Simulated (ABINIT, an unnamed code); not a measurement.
# A GW chain in ABINIT: MgO (P6_3mc)

Wanted: ground state, empty states, screening and self-energy for MgO (P6_3mc).

Method: PBEsol and many-body steps on it, plane waves, in ABINIT 10.8.3.

### Step 1. The structure

It takes space group P6_3mc (No. 186, hexagonal). The conventional cell has a = 3.308 Å, b = 3.308 Å, c = 4.983 Å, α = 90.00°, β = 90.00°, γ = 120.00°. Nearest to Mg lie 4 O at 1.97 to 1.99 Å. Nearest to O lie 4 Mg at 1.97 to 1.99 Å. Farther neighbours and most contacts between anions are not listed.

The cell and positions are those that the Materials Project relaxed with its own functionals (PBE, PBE+U or r2SCAN), kept fixed. This is not the form that MgO usually takes at ambient conditions.

### Step 2. Ground state

This step: ABINIT 10.8.3; DFT, PBEsol, plane waves, norm-conserving pseudopotentials.

The ground-state density comes first.

run.abi

```
acell 3*1.0 Angstrom
rprim 
  3.307786986490 0.000000000027 0.000000000000
  -1.653893493269 2.864627560595 0.000000000000
  0.000000000000 0.000000000000 4.982881670000
ntypat 2
znucl 12 8
natom 4
typat 1 1 2 2
xred 
  0.333333333333 0.666666666667 0.002159740000
  0.666666666667 0.333333333333 0.502159740000
  0.333333333333 0.666666666667 0.402440260000
  0.666666666667 0.333333333333 0.902440260000
pp_dirpath "pseudos"
pseudos "Mg.upf, O.upf"
ecut 38
ngkpt 6 6 4
nshiftk 1
shiftk 0 0 0
kptopt 1
chksymbreak 0
nband 22
occopt 1
tolvrs 1e-10
nstep 60
prtwf 0
optforces 0
optstress 0
indata_prefix "in"
outdata_prefix "out"
tmpdata_prefix "tmp"
```

Command:

```sh
OMP_NUM_THREADS=1 mpirun -n 4 abinit run.abi > log
```

Numbers of over 12 decimals in the logs are rounded to 6 here.

Log:

```text
.Version 10.8.3 of ABINIT. v10.8.2 released Aug 2026.

 Symmetries : space group P6_3 m c (#186); Bravais hP (primitive hexag.)
================================================================================
 Values of the parameters that define the memory need of the present run
     intxc =       0    ionmov =       0      iscf =       7    lmnmax =       5
     lnmax =       5     mgfft =      54  mpssoang =       3    mqgrid =    3001
     natom =       4  nloc_mem =       1    nspden =       1   nspinor =       1
    nsppol =       1      nsym =      12    n1xccc =    2501    ntypat =       2
    occopt =       1   xclevel =       2
-    mband =          22        mffmem =           1         mkmem =           6
       mpw =        3588          nfft =       69984          nkpt =          21
================================================================================
  Rough estimation (10% accuracy) of disk space for files :
================================================================================

--------------------------------------------------------------------------------
------------- Echo of variables that govern the present computation ------------
--------------------------------------------------------------------------------
 -outvars: echo values of preprocessed input variables --------
            acell      1.8897261259E+00  1.8897261259E+00  1.8897261259E+00 Bohr

      chksymbreak           0
             ecut      3.80000000E+01 Hartree
-          fftalg         312

              ixc     -116133
              kpt      0.00000000E+00  0.00000000E+00  0.00000000E+00
                       1.66666667E-01  0.00000000E+00  0.00000000E+00
                       3.33333333E-01  0.00000000E+00  0.00000000E+00
                       5.00000000E-01  0.00000000E+00  0.00000000E+00
                       1.66666667E-01  1.66666667E-01  0.00000000E+00
                       3.33333333E-01  1.66666667E-01  0.00000000E+00
                       3.33333333E-01  3.33333333E-01  0.00000000E+00
                       0.00000000E+00  0.00000000E+00  2.50000000E-01
                       1.66666667E-01  0.00000000E+00  2.50000000E-01
   [... 10 further rows ...]
                       3.33333333E-01  1.66666667E-01  5.00000000E-01
                       3.33333333E-01  3.33333333E-01  5.00000000E-01
         kptrlatt        6    0    0      0    6    0      0    0    4
          kptrlen      3.75048689E+01
P           mkmem           6
            natom           4
            nband          22
            ngfft          36      36      54
             nkpt          21
            nstep          60
             nsym          12
           ntypat           2
              occ      2.000000  2.000000  2.000000  2.000000  2.000000  2.000000
                       2.000000  2.000000  2.000000  2.000000  2.000000  2.000000
                       2.000000  2.000000  2.000000  2.000000  0.000000  0.000000
                       0.000000  0.000000  0.000000  0.000000
        optforces           0
        optstress           0
            prtwf           0
            rprim      3.3077869865E+00  2.7000000000E-11  0.0000000000E+00
[...]
spgroup         186

           tolvrs      1.00000000E-10

             xred      3.3333333333E-01  6.6666666667E-01  2.1597400000E-03
[...]
znucl       12.00000    8.00000

================================================================================

 chkinp: Checking input parameters for consistency.

================================================================================
== DATASET  1 ==================================================================
-   mpi_nproc: 4, omp_nthreads: 1 (-1 if OMP is not activated)

--- !DatasetInfo
iteration_state: {dtset: 1, }
dimensions: {natom: 4, nkpt: 21, mband: 22, nsppol: 1, nspinor: 1, nspden: 1, mpw: 3588, }
cutoff_energies: {ecut:  38.0, pawecutdg:  -1.0, }
electrons: {nelect:   3.20000000E+01, charge:   0.00000000E+00, occopt:   1.00000000E+00, tsmear:   1.00000000E-02, }

 Real(R)+Recip(G) space primitive vectors, cartesian coordinates (Bohr,Bohr^-1):
 R(1)=  6.2508115  0.0000000  0.0000000  G(1)=  0.1599792  0.0923641  0.0000000
 R(2)= -3.1254057  5.4133615  0.0000000  G(2)=  0.0000000  0.1847281  0.0000000
 R(3)=  0.0000000  0.0000000  9.4162817  G(3)=  0.0000000  0.0000000  0.1061990
 Unit cell volume ucvol=  3.1862722E+02 bohr^3
 Angles (23,13,12)=  9.00000000E+01  9.00000000E+01  1.20000000E+02 degrees

 getcut: wavevector=  0.0000  0.0000  0.0000  ngfft=  36  36  54
         ecut(hartree)=     38.000   => boxcut(ratio)=   2.06660

--- Pseudopotential description ------------------------------------------------
- Mg Generated using ONCVPSP code by D. R. Hamann
- 12.00000  10.00000  180301                  znucl, zion, pspdat
12 -116133 1 -1 1510                          pspcod,pspxc,lmax,lloc,mmax
     nproj     2     2     0
  pspatm : epsatm=    9.18226799
         --- l  ekb(1:nproj) -->
[...]
pspatm: atomic psp has been read  and splines computed

- O Generated using ONCVPSP code by D. R. Hamann
-  8.00000   6.00000  180301                  znucl, zion, pspdat
12 -116133 2 -1 936                           pspcod,pspxc,lmax,lloc,mmax
     nproj     2     2     1
  pspatm : epsatm=    6.22910120
         --- l  ekb(1:nproj) -->
[...]
2   -1.335834
 pspatm: atomic psp has been read  and splines computed

   9.86327628E+02                                ecore*ucvol(ha*bohr**3)
--------------------------------------------------------------------------------

_setup2: Arith. and geom. avg. npw (full set) are    3564.771    3564.762

================================================================================

--- !BeginCycle
iteration_state: {dtset: 1, }
solver: {iscf: 7, nstep: 60, nline: 4, wfoptalg: 0, }
tolerances: {tolvrs: 1.00E-10, }

     iter   Etot(hartree)      deltaE(h)  residm     vres2
 ETOT  1  -151.45904139449    -1.515E+02 1.411E-01 8.507E+02
 ETOT  2  -151.45097332825     8.068E-03 1.166E-02 1.006E+03
 ETOT  3  -151.80292105416    -3.519E-01 1.010E-02 1.220E+01
 ETOT  4  -151.80654026092    -3.619E-03 1.328E-03 2.756E-01
 ETOT  5  -151.80656176708    -2.151E-05 5.158E-04 4.804E-02
 ETOT  6  -151.80657137005    -9.603E-06 3.499E-04 2.353E-03
 ETOT  7  -151.80657181473    -4.447E-07 1.015E-04 2.929E-05
 ETOT  8  -151.80657182419    -9.458E-09 1.247E-04 2.368E-06
 ETOT  9  -151.80657182455    -3.636E-10 2.645E-05 1.115E-07
 ETOT 10  -151.80657182458    -3.160E-11 4.217E-05 5.525E-10
 ETOT 11  -151.80657182458     2.274E-12 1.070E-05 2.856E-11

 At SCF step   11       vres2   =  2.86E-11 < tolvrs=  1.00E-10 =>converged.

--- !ResultsGS
iteration_state: {dtset: 1, }
comment   : Summary of ground state results
lattice_vectors:
- [  6.2508115,   0.0000000,   0.0000000, ]
- [ -3.1254057,   5.4133615,   0.0000000, ]
- [  0.0000000,   0.0000000,   9.4162817, ]
lattice_lengths: [   6.25081,    6.25081,    9.41628, ]
lattice_angles: [ 90.000,  90.000, 120.000, ] # degrees, (23, 13, 12)
lattice_volume:   3.1862722E+02
convergence: {deltae:  2.274E-12, res2:  2.856E-11, residm:  1.070E-05, diffor:  0.000E+00, }
etotal    :  -1.51806572E+02
entropy   :   0.00000000E+00
fermie    :   8.30057598E-02
cartesian_stress_tensor: null
pressure_GPa: null
xred      :
- [  3.3333E-01,   6.6667E-01,   2.1597E-03, Mg]
- [  6.6667E-01,   3.3333E-01,   5.0216E-01, Mg]
- [  3.3333E-01,   6.6667E-01,   4.0244E-01,  O]
- [  6.6667E-01,   3.3333E-01,   9.0244E-01,  O]
cartesian_forces: null
force_length_stats: {min: null, max: null, mean: null, }

 Integrated electronic density in atomic spheres:
 ------------------------------------------------
 Atom  Sphere_radius  Integrated_density
[...]
4        2.00000          6.26762334
================================================================================

 ----iterations are completed or convergence reached----

 Mean square residual over all n,k,spin=   57.487E-09; max=  10.704E-06
 reduced coordinates (array xred) for    4 atoms
       0.333333333333      0.666666666667      0.002159740000
       0.666666666667      0.333333333333      0.502159740000
       0.333333333333      0.666666666667      0.402440260000
       0.666666666667      0.333333333333      0.902440260000
 rms dE/dt=  0.0000E+00; max dE/dt=  0.0000E+00; dE/dt below (all hartree)
    1       0.000000000000      0.000000000000      0.000000000000
    2       0.000000000000      0.000000000000      0.000000000000
    3       0.000000000000      0.000000000000      0.000000000000
    4       0.000000000000      0.000000000000      0.000000000000

 cartesian coordinates (angstrom) at end:
    1     -1.6e-11     1.909752     0.010762
    2      1.653893     0.954876     2.502203
    3     -1.6e-11     1.909752     2.005312
    4      1.653893     0.954876     4.496753
 length scales=  1.889726125908  1.889726125908  1.889726125908 bohr
              =  1.000000000000  1.000000000000  1.000000000000 angstroms
 prteigrs : about to open file out_EIG
 Fermi (or HOMO) energy (hartree) =   0.08301   Average Vxc (hartree)=  -0.37585
 Eigenvalues (hartree) for nkpt=  21  k points:
 kpt#   1, nband= 22, wtk=  0.00694, kpt=  0.0000  0.0000  0.0000 (reduced coord)
  -2.54541   -2.54524   -1.33386   -1.33203   -1.33169   -1.33169   -1.33135   -1.33135
  -0.51013   -0.47903   -0.03885    0.05403    0.05403    0.06667    0.06667    0.08301
   0.20666    0.39239    0.45845    0.59763    0.59763    0.66826
 prteigrs : prtvol=0 or 1, do not print more k-points.

--- !EnergyTerms
iteration_state     : {dtset: 1, }
comment             : Components of total free energy in Hartree
kinetic             :  9.03335428210264E+01
hartree             :  4.94807355857025E+01
xc                  : -2.40310660687746E+01
Ewald energy        : -8.35302083942087E+01
psp_core            :  3.09555355590905E+00
local_psp           : -1.45572690320167E+02
non_local_psp       : -4.15824390040703E+01
total_energy        : -1.51806571824582E+02
total_energy_eV     : -4.13086726059696E+03
band_energy         : -2.77737050377902E+01

== END DATASET(S) ==============================================================
================================================================================

 -outvars: echo values of variables after computation  --------
           etotal     -1.5180657182E+02
            nband          22
             nkpt          21
          spgroup         186
 [... the other variables as echoed above ...]

 Calculation completed.
```

Wall time 23 s (4 MPI ranks of Intel Xeon Platinum 8375C at 2.90GHz (Ice Lake), shared host); peak memory 0.34 GiB; 90 s of CPU time.

Numbers from this step:

```
total energy               : -4130.8673 eV
gap                        : 3.365 eV
k of the valence top       : 0, 0, 0
k of the conduction bottom : 0, 0, 0
least direct gap           : 3.365 eV
```

The gap is direct, at Γ.

(Continued in part 2 of 3.)

[Paths, hosts, dates, memory and timing lines, banners, echoed tables and standing remarks are left out of the program output.]

[Logs are printed without paths, hosts, clocks, repeated set-up lines and the standing remarks that a program may print on its own settings, such as how far it seeks lower states.]

[Runs of the session that timed out or met a known fault of the program may be left out.]

[Hosts, paths, dates, database ids (printed as entryN), source tags and the programs' standing remarks are cut or masked in the printed files.]

[G0W0 gaps are taken among the corrected bands and points alone; a level outside them can change the order at an edge.]

[Where the unnamed code stands beside ABINIT at settings called matched, ABINIT's density can come from a denser mesh and the files from another edition; pairs whose starting gaps differed by over 0.03 eV were left out, so agreement reads better than it is.]
